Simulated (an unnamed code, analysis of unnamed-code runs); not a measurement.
# monolayer PPdS with V_P, part 2 of 3

Question: what does V_P cost in monolayer PPdS, which spin state does it take, and where do its states lie against the vacuum level? Model: a cell of 48 host atoms with 1 P taken out, with vacuum above and below.

unnamed code; plane-wave PAW DFT, PBE; supercells relaxed in a periodic cell with vacuum, the primitive cell and the final single points with the Coulomb interaction cut along the normal.

So far. Step 4 (Band edges against the vacuum level): The band edges were searched for over the zone, on the density of this mesh. The valence top lies 5.81 eV and the conduction bottom 4.58 eV below the vacuum level: a gap of 1.23 eV.

## (5) Relaxing the neutral defect

Level of this step: plane-wave PAW DFT, PBE, fully periodic cell with vacuum; relaxation of a defect in a monolayer at fixed charge, a uniform background where charged (unnamed code).

Atoms start from random displacements, so no symmetry is imposed. The relaxation runs in a plain periodic cell, 18 Å high against 35 Å with the cut-off, with 14 Å between the perfect sheet and its image; that is cheaper, but a defect with a dipole feels the field of its images there. The electron count is odd, and the moment is held at 1 μB.

Contents of q0_M1.relax/input.yaml:

```yaml
crystal:
  lattice:
    - [11.45359232, 0.0, 0.0]
    - [0.0, 11.38790458, 0.0]
    - [0.0, 0.0, 18.0]
  atoms:
    - { symbol: P, position: [0.00018441, -0.00016621, 0.43847921] }
    - { symbol: P, position: [0.25018441, 0.36898326, 0.43847921] }
    - { symbol: P, position: [0.46990269, -0.00016621, 0.56152079] }
    - { symbol: P, position: [0.21990269, 0.36898326, 0.56152079] }
    - { symbol: Pd, position: [0.1895169, 0.05925068, 0.41580895] }
    - { symbol: Pd, position: [0.4395169, 0.30956637, 0.41580895] }
    - { symbol: Pd, position: [0.2805702, 0.05925068, 0.58419105] }
    - { symbol: Pd, position: [0.0305702, 0.30956637, 0.58419105] }
    - { symbol: S, position: [0.13228938, 0.25287206, 0.38358752] }
    - { symbol: S, position: [0.38228938, 0.11594499, 0.38358752] }
    - { symbol: S, position: [0.33779772, 0.25287206, 0.61641248] }
    - { symbol: S, position: [0.08779772, 0.11594499, 0.61641248] }
    - { symbol: P, position: [0.00018441, 0.49983379, 0.43847921] }
    - { symbol: P, position: [0.25018441, 0.86898326, 0.43847921] }
    - { symbol: P, position: [0.46990269, 0.49983379, 0.56152079] }
    - { symbol: P, position: [0.21990269, 0.86898326, 0.56152079] }
    - { symbol: Pd, position: [0.1895169, 0.55925068, 0.41580895] }
    - { symbol: Pd, position: [0.4395169, 0.80956637, 0.41580895] }
    - { symbol: Pd, position: [0.2805702, 0.55925068, 0.58419105] }
    - { symbol: Pd, position: [0.0305702, 0.80956637, 0.58419105] }
    - { symbol: S, position: [0.13228938, 0.75287206, 0.38358752] }
    - { symbol: S, position: [0.38228938, 0.61594499, 0.38358752] }
    - { symbol: S, position: [0.33779772, 0.75287206, 0.61641248] }
    - { symbol: S, position: [0.08779772, 0.61594499, 0.61641248] }
    - { symbol: P, position: [0.50018441, -0.00016621, 0.43847921] }
    - { symbol: P, position: [0.75018441, 0.36898326, 0.43847921] }
    - { symbol: P, position: [0.96990269, -0.00016621, 0.56152079] }
    - { symbol: P, position: [0.71990269, 0.36898326, 0.56152079] }
    - { symbol: Pd, position: [0.6895169, 0.05925068, 0.41580895] }
    - { symbol: Pd, position: [0.9395169, 0.30956637, 0.41580895] }
    - { symbol: Pd, position: [0.7805702, 0.05925068, 0.58419105] }
    - { symbol: Pd, position: [0.5305702, 0.30956637, 0.58419105] }
    - { symbol: S, position: [0.63228938, 0.25287206, 0.38358752] }
    - { symbol: S, position: [0.88228938, 0.11594499, 0.38358752] }
    - { symbol: S, position: [0.83779772, 0.25287206, 0.61641248] }
    - { symbol: S, position: [0.58779772, 0.11594499, 0.61641248] }
    - { symbol: P, position: [0.75018441, 0.86898326, 0.43847921] }
    - { symbol: P, position: [0.96990269, 0.49983379, 0.56152079] }
    - { symbol: P, position: [0.71990269, 0.86898326, 0.56152079] }
    - { symbol: Pd, position: [0.6895169, 0.55925068, 0.41580895] }
    - { symbol: Pd, position: [0.9395169, 0.80956637, 0.41580895] }
    - { symbol: Pd, position: [0.7805702, 0.55925068, 0.58419105] }
    - { symbol: Pd, position: [0.5305702, 0.80956637, 0.58419105] }
    - { symbol: S, position: [0.63228938, 0.75287206, 0.38358752] }
    - { symbol: S, position: [0.88228938, 0.61594499, 0.38358752] }
    - { symbol: S, position: [0.83779772, 0.75287206, 0.61641248] }
    - { symbol: S, position: [0.58779772, 0.61594499, 0.61641248] }
basis:
  ecutwfc: 420
  xc_grid: 2
hamiltonian:
  xc: pbe
kpoints:
  mp_grid: { grid: [2, 2, 1] }
magnetization:
  spin_polarized: true
  initial_magnetization: 1
  spin_locking: { lock_magnetization: hard }
scf:
  occupations: { method: fixed }
  max_iter: 80
output:
  forces: true
relax:
  f_tol: 0.02
  max_steps: 80
  random_displacement: { amplitude: 0.03, seed: 2573 }
```

Launch:

```bash
> dft run input.yaml --threads 4 --pin off --max-ram 15073MiB --backend cpu --events-out ev --progress --plain --runs-dir out
```

Numbers of over 12 decimals in the logs are rounded to 6 here.

Log:

```text
[...]
Crystal: 47 atoms, lattice volume = 2347.783 Å³
Basis set: ecut = 420 eV, 45833 PW (Γ), exchange–correlation on 160×160×250 points (8 copies of the dense FFT grid, shifted against one another)
Bands: 277, of which v1, the nominal top of the filled ones, is band 230 counted from 1 (229 counted from 0)
Symmetry: 1 space group operations
k-points: 4
[...]
Starting moments: Σ|m| = 1 μB on 47 of 47 sites
[...]
SCF iter   1: F=—  HF=-137404.971565 eV  |F-HF|=—  |Δ(HF+E_count)|=         —  Δρ=5.10e-2 (↑5.02e-2 ↓5.10e-2)  dr2=3.50e2  dr2_m=2.93e-2  M=1.000 μB ∫|m|=1.006 μB  β_m=0.30  ethr=3.10e-3  ⟨swp⟩=5.5  Hψ=8615  notcnv=0  defer=356
[...]
spin=Collinear: Resta preconditioning applied to the charge; magnetization (m = ρ↑ − ρ↓) channel mixes plain (no charge-response kernel on spin).
SCF iter   2: F=—  HF=-137353.196090 eV  |F-HF|=—  |Δ(HF+E_count)|=    5.18e1  Δρ=1.43e-2 (↑1.39e-2 ↓1.43e-2)  dr2=9.22e0  dr2_m=3.39e-2  M=1.000 μB ∫|m|=1.013 μB  β_m=0.29  ethr=3.10e-3  ⟨swp⟩=4.0  Hψ=5270  notcnv=0  defer=355
[...]
SCF iter  15: F=-137351.309599 eV  HF=-137351.309599 eV  |F-HF|=1.04e-7  |Δ(HF+E_count)|=   1.68e-7  Δρ=2.07e-6 (↑2.07e-6 ↓1.53e-6)  dr2=2.09e-7  dr2_m=3.75e-8  M=1.000 μB ∫|m|=1.133 μB  ethr=2.25e-10  ⟨swp⟩=3.2  Hψ=4715  notcnv=0
SCF 1 converged in 15 iterations: F = -137351.309599 eV  dr2 = 2.09e-7
[...]
relax step   1: F+E_penalty+E_count = -137351.30959925 eV  Δ(F+E_penalty+E_count) = +0.000e0 eV  max|allowed force component| = 7.620e-1 eV/Å  Δτ_max = 0.0000 Å  (15 SCF iters, dr2 threshold 1.00e-5 eV, accepted)
[...]
relax step   2: F+E_penalty+E_count = -137351.71900010 eV  Δ(F+E_penalty+E_count) = -4.094e-1 eV  max|allowed force component| = 3.325e-1 eV/Å  Δτ_max = 0.1945 Å  (11 SCF iters, dr2 threshold 3.63e-5 eV, accepted)
relax step   3: F+E_penalty+E_count = -137351.87051437 eV  Δ(F+E_penalty+E_count) = -1.515e-1 eV  max|allowed force component| = 2.584e-1 eV/Å  Δτ_max = 0.2000 Å  (11 SCF iters, dr2 threshold 6.91e-6 eV, accepted)
relax step   4: F+E_penalty+E_count = -137352.00812981 eV  Δ(F+E_penalty+E_count) = -1.376e-1 eV  max|allowed force component| = 3.567e-1 eV/Å  Δτ_max = 0.1953 Å  (11 SCF iters, dr2 threshold 1.27e-5 eV, accepted)
relax step   5: F+E_penalty+E_count = -137352.15045612 eV  Δ(F+E_penalty+E_count) = -1.423e-1 eV  max|allowed force component| = 4.703e-1 eV/Å  Δτ_max = 0.1981 Å  (9 SCF iters, dr2 threshold 7.69e-5 eV, accepted)
relax step   6: F+E_penalty+E_count = -137352.18762140 eV  Δ(F+E_penalty+E_count) = -3.717e-2 eV  max|allowed force component| = 1.161e0 eV/Å  Δτ_max = 0.1916 Å  (8 SCF iters, dr2 threshold 1.00e-4 eV, accepted)
relax step   7: F+E_penalty+E_count = -137352.41352352 eV  Δ(F+E_penalty+E_count) = -2.259e-1 eV  max|allowed force component| = 3.205e-1 eV/Å  Δτ_max = 0.2000 Å  (9 SCF iters, dr2 threshold 1.00e-4 eV, accepted)
relax step   8: F+E_penalty+E_count = -137352.49404554 eV  Δ(F+E_penalty+E_count) = -8.052e-2 eV  max|allowed force component| = 2.773e-1 eV/Å  Δτ_max = 0.1955 Å  (11 SCF iters, dr2 threshold 7.83e-6 eV, accepted)
relax step   9: F+E_penalty+E_count = -137352.58996491 eV  Δ(F+E_penalty+E_count) = -9.592e-2 eV  max|allowed force component| = 3.937e-1 eV/Å  Δτ_max = 0.1948 Å  (10 SCF iters, dr2 threshold 5.86e-6 eV, accepted)
relax step  10: F+E_penalty+E_count = -137352.72338312 eV  Δ(F+E_penalty+E_count) = -1.334e-1 eV  max|allowed force component| = 3.666e-1 eV/Å  Δτ_max = 0.1976 Å  (8 SCF iters, dr2 threshold 1.00e-4 eV, accepted)
relax step  11: F+E_penalty+E_count = -137352.86518900 eV  Δ(F+E_penalty+E_count) = -1.418e-1 eV  max|allowed force component| = 4.958e-1 eV/Å  Δτ_max = 0.1969 Å  (8 SCF iters, dr2 threshold 1.00e-4 eV, accepted)
relax step  12: F+E_penalty+E_count = -137353.03173322 eV  Δ(F+E_penalty+E_count) = -1.665e-1 eV  max|allowed force component| = 4.116e-1 eV/Å  Δτ_max = 0.2000 Å  (8 SCF iters, dr2 threshold 1.00e-4 eV, accepted)
relax step  13: F+E_penalty+E_count = -137353.17100290 eV  Δ(F+E_penalty+E_count) = -1.393e-1 eV  max|allowed force component| = 1.175e-1 eV/Å  Δτ_max = 0.1336 Å  (8 SCF iters, dr2 threshold 1.00e-4 eV, accepted)
relax step  14: F+E_penalty+E_count = -137353.17596873 eV  Δ(F+E_penalty+E_count) = -4.966e-3 eV  max|allowed force component| = 5.635e-2 eV/Å  Δτ_max = 0.0297 Å  (9 SCF iters, dr2 threshold 1.13e-6 eV, accepted)
[...]
relax step  15: F+E_penalty+E_count = -137353.17830802 eV  Δ(F+E_penalty+E_count) = -2.339e-3 eV  max|allowed force component| = 1.951e-2 eV/Å  Δτ_max = 0.0175 Å  (9 SCF iters, accepted)
SCF converged after 9 iterations
Stability checked in part: among states of this total moment the steps that led to this state did not find it unstable. No probe was made; neither looks for a lower state of another moment (fixed_total_moment; see scf.lower_state_search)
Magnetization: 1.0000 μB (230.0000 up, 229.0000 down)
Absolute magnetization: 1.0632 μB (∫|ρ↑−ρ↓|, with the PAW one-centre terms)
[...]
Per-site moments (μB) at R_I (Å): [(0.00455911, 0.879321), (0.013539, 0.879349), (0.000779139, 0.878984), [... 44 left out ...]
Free energy (F): -137353.178308 eV
[...]
Internal energy: -137353.178308 eV  (E = F + TS)
E sigma→0 (E₀):  -137353.178308 eV
Fermi energy:    0.614958 (↑ 0.622276, ↓ -0.086617) eV
[...]
--- Forces (eV/Å), atoms counted from 1 ---
  atom   1  P     -0.00765877    -0.00384043    -0.00256798
  atom   2  P     -0.00660856     0.01329552    -0.01225946
  [... 3 atoms left out ...]
  atom   6  Pd    -0.00834622    -0.00268677    -0.00639971
  [... 8 atoms left out ...]
  atom  15  P      0.01950949     0.00342678    -0.00588789
  [... 6 atoms left out ...]
  atom  22  S     -0.00377237    -0.00495039     0.01300111
  [... 3 atoms left out ...]
  atom  26  P      0.00565136    -0.00639580     0.00442587
  [... 5 atoms left out ...]
  atom  32  Pd    -0.00265245     0.00540121    -0.00075882
  atom  33  S     -0.00500824    -0.00599642    -0.00751199
  [... 6 atoms left out ...]
  atom  40  Pd     0.00201167     0.00749342     0.00926265
  [... 3 atoms left out ...]
  atom  44  S      0.00920412    -0.00137211    -0.00188804
  [... 2 atoms left out ...]
  atom  47  S     -0.00697187    -0.00080114     0.00527526
  max |Σ_I F_I| component: 4.52e-5 eV/Å
--- Relaxed structure (15 steps of the walk, 15 accepted, 0 SCFs on fresh bases) ---
  F+E_penalty+E_count = -137353.17830802 eV   max|allowed force component| = 1.951e-2 eV/Å
  atoms:
    - { symbol: P, position: [-0.001285, 0.001058, 0.437365] }
    - { symbol: P, position: [0.246837, 0.372009, 0.437571] }
    [... 3 atoms left out ...]
    - { symbol: Pd, position: [0.437002, 0.314922, 0.415633] }
    [... 8 atoms left out ...]
    - { symbol: P, position: [0.467671, 0.499296, 0.556059] }
    [... 6 atoms left out ...]
    - { symbol: S, position: [0.488964, 0.518103, 0.435797] }
    [... 3 atoms left out ...]
    - { symbol: P, position: [0.748601, 0.370791, 0.437180] }
    [... 5 atoms left out ...]
    - { symbol: Pd, position: [0.527884, 0.310589, 0.581507] }
    - { symbol: S, position: [0.630515, 0.256572, 0.382300] }
    [... 6 atoms left out ...]
    - { symbol: Pd, position: [0.689456, 0.561019, 0.415294] }
    [... 3 atoms left out ...]
    - { symbol: S, position: [0.628732, 0.754386, 0.382844] }
    [... 2 atoms left out ...]
    - { symbol: S, position: [0.584223, 0.615940, 0.611061] }
```

The job ended after 31 min (4 threads of Arm Neoverse V1, shared host; peak memory 11 GiB).

In the next tables energies count from the displaced start, and moves from the positions in the input.

Relaxation path:

| step | energy less that of the first step (eV) | largest force component (eV/Å) |
| --- | --- | --- |
| 1 | 0.0000 | 0.7620 |
| 2 | -0.4094 | 0.3325 |
| 3 | -0.5609 | 0.2584 |
| 4 | -0.6985 | 0.3567 |
| 5 | -0.8409 | 0.4703 |
| 6 | -0.8780 | 1.1608 |
| 7 | -1.1039 | 0.3205 |
| 8 | -1.1844 | 0.2773 |
| 9 | -1.2804 | 0.3937 |
| 10 | -1.4138 | 0.3666 |
| 11 | -1.5556 | 0.4958 |
| 12 | -1.7221 | 0.4116 |
| 13 | -1.8614 | 0.1175 |
| 14 | -1.8664 | 0.0563 |
| 15 | -1.8687 | 0.0195 |

The atoms that moved most (Å, from the sites as typed, ahead of the random displacement, the mean shift of all atoms taken out):

| atom | dx | dy | dz | length |
| --- | --- | --- | --- | --- |
| S22 | 1.220 | -1.111 | 0.938 | 1.898 |
| S47 | -0.043 | 0.003 | -0.098 | 0.107 |
| P15 | -0.028 | -0.003 | -0.100 | 0.104 |
| Pd18 | -0.014 | 0.070 | 0.058 | 0.092 |
| S10 | -0.027 | 0.081 | 0.020 | 0.088 |
| Pd17 | -0.048 | 0.041 | 0.059 | 0.086 |
| Pd19 | -0.019 | 0.015 | -0.071 | 0.075 |
| Pd6 | -0.031 | 0.064 | -0.005 | 0.071 |

Neighbours of the ideal centre at the end:

| atom | distance (Å) |
| --- | --- |
| S22 | 0.249 |
| P15 | 2.149 |
| Pd6 | 2.264 |
| Pd40 | 2.315 |
| P26 | 3.202 |
| P2 | 3.246 |
| S33 | 3.305 |
| Pd32 | 3.372 |
| S44 | 3.402 |

Among the atoms that came to bonding distance: P15–S22 2.19 Å (from 3.61).

With the common shift of the atoms taken out, the largest displacement is 1.90 Å, and the sheet with its defect is 0.02 Å thicker than the perfect one.

[end of part 2 of 3]

[Logs are printed without paths, hosts, clocks, repeated set-up lines and the standing remarks that a program may print on its own settings, such as how far it seeks lower states.]

[Hosts, paths, dates, database ids (printed as entryN), source tags and the programs' standing remarks are cut or masked in the printed files.]

[Maps of the electrostatic potential energy from the unnamed code leave out the sawtooth potential of an applied field or a dipole correction, so their vacuum need not be flat.]
